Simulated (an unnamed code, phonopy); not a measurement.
# EuO (Fm-3m): phonons against volume, part 2 of 2

Aim: how the vibrations of EuO shift with volume, and the expansion that follows.

unnamed code; DFT PBEsol+U, scalar-relativistic, plane waves, PAW.

So far. Step 10 (Lattice dynamics at this volume, V/V0 0.985): No mode is imaginary beyond numerical noise at the solved wavevectors. The highest zone-centre mode (no LO–TO term) moved by +6.3 % for a volume change of -1.5 %.

## Step 13: Single point at a scaled cell, V/V0 0.97

The cell differs from the one that the last finished run ended in (a 3.632 → 3.560 Å, b 3.632 → 3.560 Å, c 3.632 → 3.560 Å).

File input.yaml:

```yaml
crystal:
  lattice:
    - [0.0, 2.5172956105, 2.5172956105]
    - [2.5172956105, 0.0, 2.5172956105]
    - [2.5172956105, 2.5172956105, 0.0]
  atoms:
    - { symbol: Eu, position: [0.0, 0.0, 0.0], spin: -7.41 }
    - { symbol: O, position: [0.5, 0.5, 0.5] }
kpoints:
  mp_grid: { grid: [16, 16, 16] }
hamiltonian:
  xc: pbesol
  hubbard:
    sites: [{ species: Eu, l: f, u_eff: 6.0 }]
    projectors: ortho-atomic
scf:
  occupations: { method: gaussian, width: 0.15 }
  lower_state_search: "off"
output:
  forces: true
  stress: true
  eigenvalues: true
  populations: true
  write_density: true
  write_potential: true
  elf: true
  volumetric_format: npy
magnetization:
  spin_polarized: true
```

Started as:

```sh
dft run input.yaml --threads 8 --pin off --max-ram 16384MiB --backend cpu --events-out ev --progress --plain --runs-dir out
```

It took 2.9 s on 8 threads of Arm Neoverse V1, shared host; peak memory 0.52 GiB; 19 s of CPU time.

The cell carries a net spin moment of 7.00 μB and an absolute one of 7.21 μB.

## Step 14: Lattice dynamics at this volume, V/V0 0.97

input.yaml, the sections that differ from step 13:

```yaml
crystal:
  lattice:
    - [0.0, 2.5172956105, 2.5172956105]
    - [2.5172956105, 0.0, 2.5172956105]
    - [2.5172956105, 2.5172956105, 0.0]
  atoms:
    - { symbol: Eu, position: [0.0, 0.0, 0.0], spin: -7.39 }
    - { symbol: O, position: [0.5, 0.5, 0.5] }
scf:
  occupations: { method: gaussian, width: 0.15 }
  lower_state_search: "off"
  convergence: { dr2_threshold: 1.0e-10 }
output:
  eigenvalues: true
  populations: true
phonons:
  method: dfpt
  qmesh: [4, 4, 4]
  temperatures: { t_max: 1000, t_step: 50 }
  qpath:
    path:
      - [[0.0, 0.0, 0.0], [0.5, 0.0, 0.5], [0.625, 0.25, 0.625]]
      - [[0.375, 0.375, 0.75], [0.0, 0.0, 0.0], [0.5, 0.5, 0.5], [0.5, 0.25, 0.75], [0.5, 0.0, 0.5]]
    npoints: 10
# kpoints, hamiltonian, magnetization: as in step 13
```

The job ended after 12 min (8 threads; peak memory 10 GiB).

The run was cut off at its time limit.

The program's message: “Warning: RAYON”

## Step 15: Single point at a scaled cell, V/V0 1.05

The cell differs from the one that the last finished run ended in (a 3.560 → 3.655 Å, b 3.560 → 3.655 Å, c 3.560 → 3.655 Å).

input.yaml, the sections that differ from step 14:

```yaml
crystal:
  lattice:
    - [0.0, 2.5846797489, 2.5846797489]
    - [2.5846797489, 0.0, 2.5846797489]
    - [2.5846797489, 2.5846797489, 0.0]
  atoms:
    - { symbol: Eu, position: [0.0, 0.0, 0.0], spin: -7.41 }
    - { symbol: O, position: [0.5, 0.5, 0.5] }
scf:
  occupations: { method: gaussian, width: 0.15 }
  lower_state_search: "off"
output:
  forces: true
  stress: true
  eigenvalues: true
  populations: true
  write_density: true
  write_potential: true
  elf: true
  volumetric_format: npy
# kpoints, hamiltonian, magnetization: as in step 14
# phonons: removed
```

Wall time 3.1 s (8 threads); peak memory 0.54 GiB.

The cell carries a net spin moment of 7.00 μB and an absolute one of 7.20 μB.

## Step 16: Phonons, V/V0 1.05

input.yaml, the sections that differ from step 15:

```yaml
crystal:
  lattice:
    - [0.0, 2.5846797489, 2.5846797489]
    - [2.5846797489, 0.0, 2.5846797489]
    - [2.5846797489, 2.5846797489, 0.0]
  atoms:
    - { symbol: Eu, position: [0.0, 0.0, 0.0], spin: -7.44 }
    - { symbol: O, position: [0.5, 0.5, 0.5] }
scf:
  occupations: { method: gaussian, width: 0.15 }
  lower_state_search: "off"
  convergence: { dr2_threshold: 1.0e-10 }
output:
  eigenvalues: true
  populations: true
phonons:
  method: dfpt
  qmesh: [4, 4, 4]
  temperatures: { t_max: 1000, t_step: 50 }
  qpath:
    path:
      - [[0.0, 0.0, 0.0], [0.5, 0.0, 0.5], [0.625, 0.25, 0.625]]
      - [[0.375, 0.375, 0.75], [0.0, 0.0, 0.0], [0.5, 0.5, 0.5], [0.5, 0.25, 0.75], [0.5, 0.0, 0.5]]
    npoints: 10
# kpoints, hamiltonian, magnetization: as in step 15
```

The job ended after 9.8 min (8 threads; peak memory 11 GiB).

The run was cut off at its time limit.

The program's message: “Warning: RAYON”

## Step 17: How the modes move with volume

This step: DFT PBEsol+U, scalar-relativistic, plane waves, PAW (phonopy 4.10.0).

Numbers from this step:

* share of modes with a negative Grüneisen parameter: 0.001

Mean Grüneisen, by row:

| T (K) | heat-capacity-weighted mean | root mean square |
| --- | --- | --- |
| 50 | 1.623 | 1.74 |
| 100 | 1.674 | 1.784 |
| 200 | 1.683 | 1.793 |
| 300 | 1.678 | 1.789 |
| 500 | 1.674 | 1.786 |
| 800 | 1.673 | 1.784 |

Table of mean mode Grueneisen parameter by wavenumber:

| wavenumber (cm⁻¹) | mean mode Grueneisen parameter |
| --- | --- |
| 7 | - |
| 20 | 1.16 |
| 34 | 1.48 |
| 47 | 1.54 |
| 61 | 1.85 |
| 74 | 1.92 |
| 88 | 1.64 |
| 102 | 1.37 |
| 115 | 1.38 |
| 128 | 1.38 |
| 142 | 1.33 |
| 156 | 1.07 |
| 169 | 1.18 |
| 183 | 3.8 |
| 196 | 3.32 |
| 210 | 2.83 |
| 223 | 2.58 |
| 237 | 2.37 |
| 250 | 2.15 |
| 264 | 1.97 |
| 277 | 1.96 |
| 291 | 1.86 |
| 304 | 1.29 |
| 318 | 1.3 |
| 332 | 1.15 |
| 345 | 1.05 |
| 358 | 0.908 |
| 372 | 0.843 |
| 386 | 0.774 |
| 399 | 0.728 |

Volume series, by row:

| V/V0 | V (Å³/atom) | pressure (GPa) | E - E0 (meV/atom) | gap (eV) | zero-point energy (meV/atom) | lowest on the path (cm⁻¹) | highest at Gamma without the LO-TO term (cm⁻¹) |
| --- | --- | --- | --- | --- | --- | --- | --- |
| 0.985 | 16.2 | 1.489 | 1.167 | 0 | 36.95 | 0 | 183.9 |
| 1 | 16.44 | -0.001 | 0 | 0 | 36.05 | 0 | 173.1 |
| 1.015 | 16.69 | -1.378 | 1.01 | 0 | 35.17 | 0 | 162.3 |

Optical frequency at Gamma without the LO-TO term, mode 4 against V/V0:

| V/V0 | optical frequency at Gamma without the LO-TO term, mode 4 (cm⁻¹) |
| --- | --- |
| 0.9850 | 184 |
| 1.0000 | 173 |
| 1.0150 | 162 |

Grüneisen at points, by row:

| point | branch | frequency (cm⁻¹) | mode Grüneisen parameter |
| --- | --- | --- | --- |
| Γ | 4 | 173.1 | 4.15 |
| X | 1 | 95.3 | 0.63 |
| X | 3 | 141.3 | 1.78 |
| X | 4 | 204.9 | 2.67 |
| X | 6 | 275.2 | 1.23 |
| U | 1 | 93.5 | 1.51 |
| U | 2 | 125.7 | 1.2 |
| U | 3 | 129.3 | 1.56 |
| U | 4 | 255.8 | 2.07 |
| U | 5 | 263.4 | 1.64 |
| U | 6 | 304.3 | 1.44 |
| K | 1 | 93.5 | 1.51 |
| K | 2 | 125.7 | 1.2 |
| K | 3 | 129.3 | 1.56 |
| K | 4 | 255.8 | 2.07 |
| K | 5 | 263.4 | 1.64 |
| K | 6 | 304.3 | 1.44 |
| L | 1 | 77.5 | 2.37 |
| L | 3 | 167.3 | 1.01 |
| L | 4 | 289.6 | 2.04 |
| L | 6 | 397.1 | 0.91 |
| W | 1 | 112.4 | 1.56 |
| W | 2 | 121.9 | 1.31 |
| W | 4 | 256.6 | 1.72 |
| W | 6 | 311.1 | 1.62 |

## Step 18: What came out

| Property | Result |
| --- | --- |
| mean mode Grüneisen parameter at 300 K | 1.68 |

What this shows: Too few volumes were finished for a free-energy fit, so no expansion is given. The heat-capacity-weighted Grüneisen parameter goes from 1.62 at 50 K to 1.67 at 800 K. Weighting γ by the density of states and each mode's heat capacity at 300 K, modes below 140 cm⁻¹ give about 43 % of the sum of γC that drives the expansion, those up to 270 cm⁻¹ 38 % and the rest 19 %. Among the labelled points γ is largest for branch 4 at Γ (173 cm⁻¹, 4.2) and smallest for branch 1 at X (95.3 cm⁻¹, 0.63). The gap is near zero in part of this series and the runs use smearing, so partly filled states at the band edge can make or hide a soft mode on these k-meshes; denser meshes were not tried. The PAW files were made for PBE and are used here under another functional, for which the program regenerates the frozen cores. The program's search for a lower electronic state was switched off, so the magnetic state used is not shown to be the lowest. The magnetic or orbital state was not searched exhaustively and may not be the lowest.

Calculation against experiment:

| quantity | measured | PBEsol+U (U 6 eV) |
| --- | --- | --- |
| lattice constant a (Å) | 5.144 | 5.086 (-1.1 %) |

Measured values from arxiv:0903.1632 (2009).

Verdict: The lattice constant a is off by -1.1 %. The magnetic state of these runs (an ordered one) need not be that of the sample, so the match is not graded. Zero-point motion and thermal expansion (measured at up to 300 K) are not in the computed lattice constants.

[Logs are printed without paths, hosts, clocks, repeated set-up lines and the standing remarks that a program may print on its own settings, such as how far it seeks lower states.]

[Hosts, paths, dates, database ids (printed as entryN), source tags and the programs' standing remarks are cut or masked in the printed files.]

[A step with changed settings may run another functional than the one named; its input shows which.]

[Of the runs on displaced cells, only some may be shown.]
